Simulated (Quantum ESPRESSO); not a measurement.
# LiH (Fm-3m): a volume series of phonon spectra, part 4 of 8

Wanted: mode Grüneisen parameters of LiH and a free-energy fit over volumes.

Measurements to reproduce:
- heat capacity C_P per formula unit 28.1 J/mol/K and bulk modulus 33.7 GPa near room temperature (given in “High-Throughput Prediction of Finite-Temperature Properties using the Quasi-Harmonic Approximation”, 2016, arXiv:1603.06924)

Quantum ESPRESSO 7.5; DFT PBE, scalar-relativistic, plane waves, GBRV ultrasoft pseudopotentials.

So far. Step 3 (Relaxation): After the last step pw.x solved the final cell once more on a basis chosen for it, which moves the energy without moving the atoms. Step 4 (Self-consistent run): On a basis chosen for the relaxed cell the pressure is 0 GPa, small enough for phonons.

The database entry behind the starting cell differs from later determinations by our own check (the deuteride, about 0.2 % short), so it need not match the best structure at ambient conditions.

### 5. Zone-centre response

In a polar crystal the Born charges and ε∞ give the long-range dipole term that a finite supercell misses.

ph.in reads:

```
phonons
 &inputph
    prefix='x',
    outdir='./tmp',
    fildyn='x.dyn',
    tr2_ph=1.0d-18,
    epsil=.true.,
 /
0.000000000 0.000000000 0.000000000
```

scf.in reads:

```
 &control
    calculation='scf',
    prefix='x',
    outdir='./tmp',
    pseudo_dir='./pseudo',
    tprnfor=.true.,
    tstress=.true.,
 /
 &system
    ibrav=0,
    nat=2,
    ntyp=2,
    ecutwfc=45.0,
    ecutrho=270.0,
    occupations='fixed',
    nbnd=4,
 /
 &electrons
    conv_thr=1.0d-12,
    mixing_beta=0.7,
    electron_maxstep=100,
 /
ATOMIC_SPECIES
 Li      6.9400  Li.upf
 H       1.0080  H.upf
CELL_PARAMETERS angstrom
     0.000000000    2.003441536    2.003441536
     2.003441536    0.000000000    2.003441536
     2.003441536    2.003441536    0.000000000
ATOMIC_POSITIONS crystal
 Li     0.000000000   0.000000000   0.000000000
 H      0.500000000   0.500000000   0.500000000
K_POINTS automatic
 12 12 12 0 0 0
```

Started as:

```bash
$ OMP_NUM_THREADS=1 mpirun -n 4 ph.x -nk 4 -in ph.in > ph.out
```

What it wrote:

```text
[banner, memory and clock lines left out]
Program PHONON v.7.5

     ./tmp/x.save/

     IMPORTANT: XC functional enforced from input :
     Exchange-correlation= PBE
                           (   1   4   3   4   0   0   0)
     Any further DFT definition will be discarded
     Please, verify this is what you really want

     G-vector sticks info

     Reading collected, re-writing distributed wavefunctions in ./tmp/

     Number and degeneracy of irreps per q-point
       N         xq(1)         xq(2)         xq(3)   N irreps
       1   0.000000000   0.000000000   0.000000000       2
        3   3

     Calculation of q =    0.0000000   0.0000000   0.0000000

     phonons

     bravais-lattice index     =            0
     lattice parameter (alat)  =       5.3542  a.u.
     unit-cell volume          =     108.5317 (a.u.)^3
     number of atoms/cell      =            2
     number of atomic types    =            2
     kinetic-energy cut-off    =      45.0000  Ry
     charge density cut-off    =     270.0000  Ry
     convergence threshold     =      1.0E-18
     beta                      =       0.7000
     number of iterations used =            4
     Exchange-correlation= PBE
                           (   1   4   3   4   0   0   0)

     celldm(1)=    5.35415  celldm(2)=    0.00000  celldm(3)=    0.00000
     celldm(4)=    0.00000  celldm(5)=    0.00000  celldm(6)=    0.00000

     crystal axes: (cart. coord. in units of alat)
               a(1) = (  0.0000  0.7071  0.7071 )
               a(2) = (  0.7071  0.0000  0.7071 )
               a(3) = (  0.7071  0.7071  0.0000 )

     reciprocal axes: (cart. coord. in units 2 pi/alat)
               b(1) = ( -0.7071  0.7071  0.7071 )
               b(2) = (  0.7071 -0.7071  0.7071 )
               b(3) = (  0.7071  0.7071 -0.7071 )

     Atoms inside the unit cell:

     Cartesian axes

     site n.  atom      mass           positions (alat units)
        1  Li      6.9400   tau(    1) = (    0.00000    0.00000    0.00000  )
        2  H       1.0080   tau(    2) = (    0.70711    0.70711    0.70711  )

     Computing dynamical matrix for
                    q = (   0.0000000   0.0000000   0.0000000 )

     49 Sym.Ops. (with q -> -q+G )

     G cutoff =  196.0582  (   8099 G-vectors)     FFT grid: ( 30, 30, 30)
     G cutoff =  130.7055  (   4477 G-vectors)  smooth grid: ( 24, 24, 24)
     number of k points=    72
                       cart. coord. in units 2pi/alat
        k(    1) = (   0.0000000   0.0000000   0.0000000), wk =   0.0011574
        k(    2) = (   0.0589256   0.0589256  -0.0589256), wk =   0.0092593
        k(    3) = (   0.1178511   0.1178511  -0.1178511), wk =   0.0092593
        k(    4) = (   0.1767767   0.1767767  -0.1767767), wk =   0.0092593
        k(    5) = (   0.2357023   0.2357023  -0.2357023), wk =   0.0092593
        k(    6) = (   0.2946278   0.2946278  -0.2946278), wk =   0.0092593
        k(    7) = (  -0.3535534  -0.3535534   0.3535534), wk =   0.0046296
        k(    8) = (   0.1178511   0.0000000  -0.0000000), wk =   0.0069444
        k(    9) = (   0.1767767   0.0589256  -0.0589256), wk =   0.0277778
        k(   10) = (   0.2357023   0.1178511  -0.1178511), wk =   0.0277778
        k(   11) = (   0.2946278   0.1767767  -0.1767767), wk =   0.0277778
        k(   12) = (   0.3535534   0.2357023  -0.2357023), wk =   0.0277778
        k(   13) = (  -0.2946278  -0.4124790   0.4124790), wk =   0.0277778
        k(   14) = (  -0.2357023  -0.3535534   0.3535534), wk =   0.0277778
        k(   15) = (  -0.1767767  -0.2946278   0.2946278), wk =   0.0277778
        k(   16) = (  -0.1178511  -0.2357023   0.2357023), wk =   0.0277778
[...]
k(   65) = (  -0.2357023  -0.4714045   0.7071068), wk =   0.0277778
        k(   66) = (  -0.1767767  -0.4124790   0.6481812), wk =   0.0555556
        k(   67) = (  -0.1178511  -0.3535534   0.5892557), wk =   0.0277778
        k(   68) = (  -0.1178511  -0.4714045   0.7071068), wk =   0.0277778
        k(   69) = (  -0.0589256  -0.4124790   0.6481812), wk =   0.0555556
        k(   70) = (   0.0000000  -0.3535534   0.5892557), wk =   0.0277778
        k(   71) = (  -0.7071068   0.2357023   0.0000000), wk =   0.0138889
        k(   72) = (  -0.7071068   0.3535534   0.0000000), wk =   0.0069444

     PseudoPot. # 1 for Li read from file:
     ./pseudo/Li.upf
     Pseudo is Ultrasoft, Zval =  3.0
     Using radial grid of  751 points,  5 beta functions with:
                l(1) =   0
                l(2) =   0
                l(3) =   0
                l(4) =   1
                l(5) =   1
     Q(r) pseudized with 10 coefficients,  rinner =    1.150   1.150   1.150

     PseudoPot. # 2 for H  read from file:
     ./pseudo/H.upf
     Pseudo is Ultrasoft, Zval =  1.0
     Using radial grid of  615 points,  2 beta functions with:
                l(1) =   0
                l(2) =   0
     Q(r) pseudized with  8 coefficients,  rinner =    0.700

     Mode symmetry, O_h (m-3m)  point group:

     Electric field:
     Dielectric constant
     Born effective charges as d Force / d E

     Atomic displacements:
     There are    2 irreducible representations

     Representation     1      3 modes -  To be done

     Representation     2      3 modes -  To be done

     Alpha used in Ewald sum =   2.8000

     Electric Fields Calculation

      thresh= 1.000E-02 alpha_mix =  0.700 |ddv_scf|^2 =  8.140E-08

      thresh= 2.853E-05 alpha_mix =  0.700 |ddv_scf|^2 =  7.886E-09

      thresh= 8.880E-06 alpha_mix =  0.700 |ddv_scf|^2 =  3.580E-11

      thresh= 5.983E-07 alpha_mix =  0.700 |ddv_scf|^2 =  6.403E-14

      thresh= 2.530E-08 alpha_mix =  0.700 |ddv_scf|^2 =  9.771E-16

      thresh= 3.126E-09 alpha_mix =  0.700 |ddv_scf|^2 =  1.293E-17

      thresh= 3.596E-10 alpha_mix =  0.700 |ddv_scf|^2 =  6.998E-21

     End of electric fields calculation

          Dielectric constant in cartesian axis

          (       4.389490441      -0.000000000       0.000000000 )
          (      -0.000000000       4.389490441       0.000000000 )
          (       0.000000000       0.000000000       4.389490441 )

          Effective charges (d Force / dE) in cartesian axis without acoustic sum rule applied (asr)

           atom    1  Li    Mean Z*:        1.01628
      Ex  (        1.01628       -0.00000       -0.00000 )
      Ey  (       -0.00000        1.01628       -0.00000 )
      Ez  (       -0.00000       -0.00000        1.01628 )
           atom    2  H     Mean Z*:       -1.02034
      Ex  (       -1.02034       -0.00000        0.00000 )
      Ey  (       -0.00000       -1.02034        0.00000 )
      Ez  (        0.00000        0.00000       -1.02034 )

          Effective charges Sum: Mean:       -0.00406
             -0.00406       -0.00000        0.00000
             -0.00000       -0.00406        0.00000
              0.00000        0.00000       -0.00406

          Effective charges (d Force / dE) in cartesian axis with asr applied:
           atom    1  Li    Mean Z*:        1.01831
      E*x (        1.01831       -0.00000       -0.00000 )
      E*y (       -0.00000        1.01831       -0.00000 )
      E*z (       -0.00000       -0.00000        1.01831 )
           atom    2  H     Mean Z*:       -1.01831
      E*x (       -1.01831        0.00000        0.00000 )
      E*y (        0.00000       -1.01831        0.00000 )
      E*z (        0.00000        0.00000       -1.01831 )

     Representation #   1 modes #   1   2   3

     Self-consistent Calculation

      thresh= 1.000E-02 alpha_mix =  0.700 |ddv_scf|^2 =  8.920E-09

      thresh= 9.445E-06 alpha_mix =  0.700 |ddv_scf|^2 =  4.761E-10

      thresh= 2.182E-06 alpha_mix =  0.700 |ddv_scf|^2 =  3.885E-12

      thresh= 1.971E-07 alpha_mix =  0.700 |ddv_scf|^2 =  1.903E-14

      thresh= 1.380E-08 alpha_mix =  0.700 |ddv_scf|^2 =  1.193E-16

      thresh= 1.092E-09 alpha_mix =  0.700 |ddv_scf|^2 =  4.233E-18

      thresh= 2.057E-10 alpha_mix =  0.700 |ddv_scf|^2 =  1.470E-20

     End of self-consistent calculation

     Convergence has been achieved

     Representation #   2 modes #   4   5   6

     Self-consistent Calculation

      thresh= 1.000E-02 alpha_mix =  0.700 |ddv_scf|^2 =  2.980E-07

      thresh= 5.459E-05 alpha_mix =  0.700 |ddv_scf|^2 =  1.695E-08

      thresh= 1.302E-05 alpha_mix =  0.700 |ddv_scf|^2 =  9.531E-11

      thresh= 9.763E-07 alpha_mix =  0.700 |ddv_scf|^2 =  4.368E-13

      thresh= 6.609E-08 alpha_mix =  0.700 |ddv_scf|^2 =  3.637E-15

      thresh= 6.031E-09 alpha_mix =  0.700 |ddv_scf|^2 =  1.125E-16

      thresh= 1.061E-09 alpha_mix =  0.700 |ddv_scf|^2 =  8.728E-20

     End of self-consistent calculation

     Convergence has been achieved

     Number of q in the star =    1
     List of q in the star:
          1   0.000000000   0.000000000   0.000000000

          Dielectric constant in cartesian axis

          (       4.389490441      -0.000000000       0.000000000 )
          (      -0.000000000       4.389490441       0.000000000 )
          (       0.000000000       0.000000000       4.389490441 )

          Effective charges (d Force / dE) in cartesian axis without acoustic sum rule applied (asr)

           atom    1  Li    Mean Z*:        1.01628
      Ex  (        1.01628       -0.00000       -0.00000 )
      Ey  (       -0.00000        1.01628       -0.00000 )
      Ez  (       -0.00000       -0.00000        1.01628 )
           atom    2  H     Mean Z*:       -1.02034
      Ex  (       -1.02034       -0.00000        0.00000 )
      Ey  (       -0.00000       -1.02034        0.00000 )
      Ez  (        0.00000        0.00000       -1.02034 )

          Effective charges Sum: Mean:       -0.00406
             -0.00406       -0.00000        0.00000
             -0.00000       -0.00406        0.00000
              0.00000        0.00000       -0.00406

          Effective charges (d Force / dE) in cartesian axis with asr applied:
           atom    1  Li    Mean Z*:        1.01831
      E*x (        1.01831       -0.00000       -0.00000 )
      E*y (       -0.00000        1.01831       -0.00000 )
      E*z (       -0.00000       -0.00000        1.01831 )
           atom    2  H     Mean Z*:       -1.01831
      E*x (       -1.01831        0.00000        0.00000 )
      E*y (        0.00000       -1.01831        0.00000 )
      E*z (        0.00000        0.00000       -1.01831 )

     Diagonalizing the dynamical matrix

     q = (    0.000000000   0.000000000   0.000000000 )

 **************************************************************************
     freq (    1) =       0.204676 [THz] =       6.827268 [cm-1]
     freq (    2) =       0.204676 [THz] =       6.827268 [cm-1]
     freq (    3) =       0.204676 [THz] =       6.827268 [cm-1]
     freq (    4) =      17.529588 [THz] =     584.724124 [cm-1]
     freq (    5) =      17.529588 [THz] =     584.724124 [cm-1]
     freq (    6) =      17.529588 [THz] =     584.724124 [cm-1]
 **************************************************************************

     Mode symmetry, O_h (m-3m)  point group:

     freq (   1-   3) =          6.8  [cm-1]   --> T_1u G_15  G_4- I
     freq (   4-   6) =        584.7  [cm-1]   --> T_1u G_15  G_4- I
```

It took 8.5 s on 4 MPI ranks of Arm Neoverse V2, shared host; 33 s of CPU time.

This step gave:

```yaml
gamma_frequencies: 6.83, 6.83, 6.83, 584.7, 584.7, 584.7 cm⁻¹ (negative: imaginary)
gamma_symmetry: T_1u G_15 G_4- I, T_1u G_15 G_4- I, T_1u G_15 G_4- I, T_1u G_15 G_4- I, T_1u G_15 G_4- I, T_1u G_15 G_4- I
```

ε∞:

```
4.39 0.00 0.00
0.00 4.39 0.00
0.00 0.00 4.39
```

Born charge (rows field, columns displacement), before the sum rule (e), principal values of the symmetric part by kind of site:

```csv
atom,atoms with these values,low,middle,high,mean
Li1,1,1.02,1.02,1.02,1.02
H2,1,-1.02,-1.02,-1.02,-1.02
```

In full for Li1:

```
1.02 0.00 0.00
0.00 1.02 0.00
0.00 0.00 1.02
```

The Born charges sum to zero within 0.0041 e; the rest is removed before use. Acoustic frequencies in this log differ from zero by the error of the sum rule, which ph.x does not impose.

[end of part 4 of 8]

[Logs are printed without paths, hosts, clocks, repeated set-up lines and the standing remarks that a program may print on its own settings, such as how far it seeks lower states.]

[Hosts, paths, dates, database ids (printed as entryN), source tags and the programs' standing remarks are cut or masked in the printed files.]

[A step with changed settings may run another functional than the one named; its input shows which.]

[Pressures of single members of a volume series are the stress at the run's cutoff; with an incomplete basis they can lie off −dE/dV of the same runs, and they are not shown converged.]
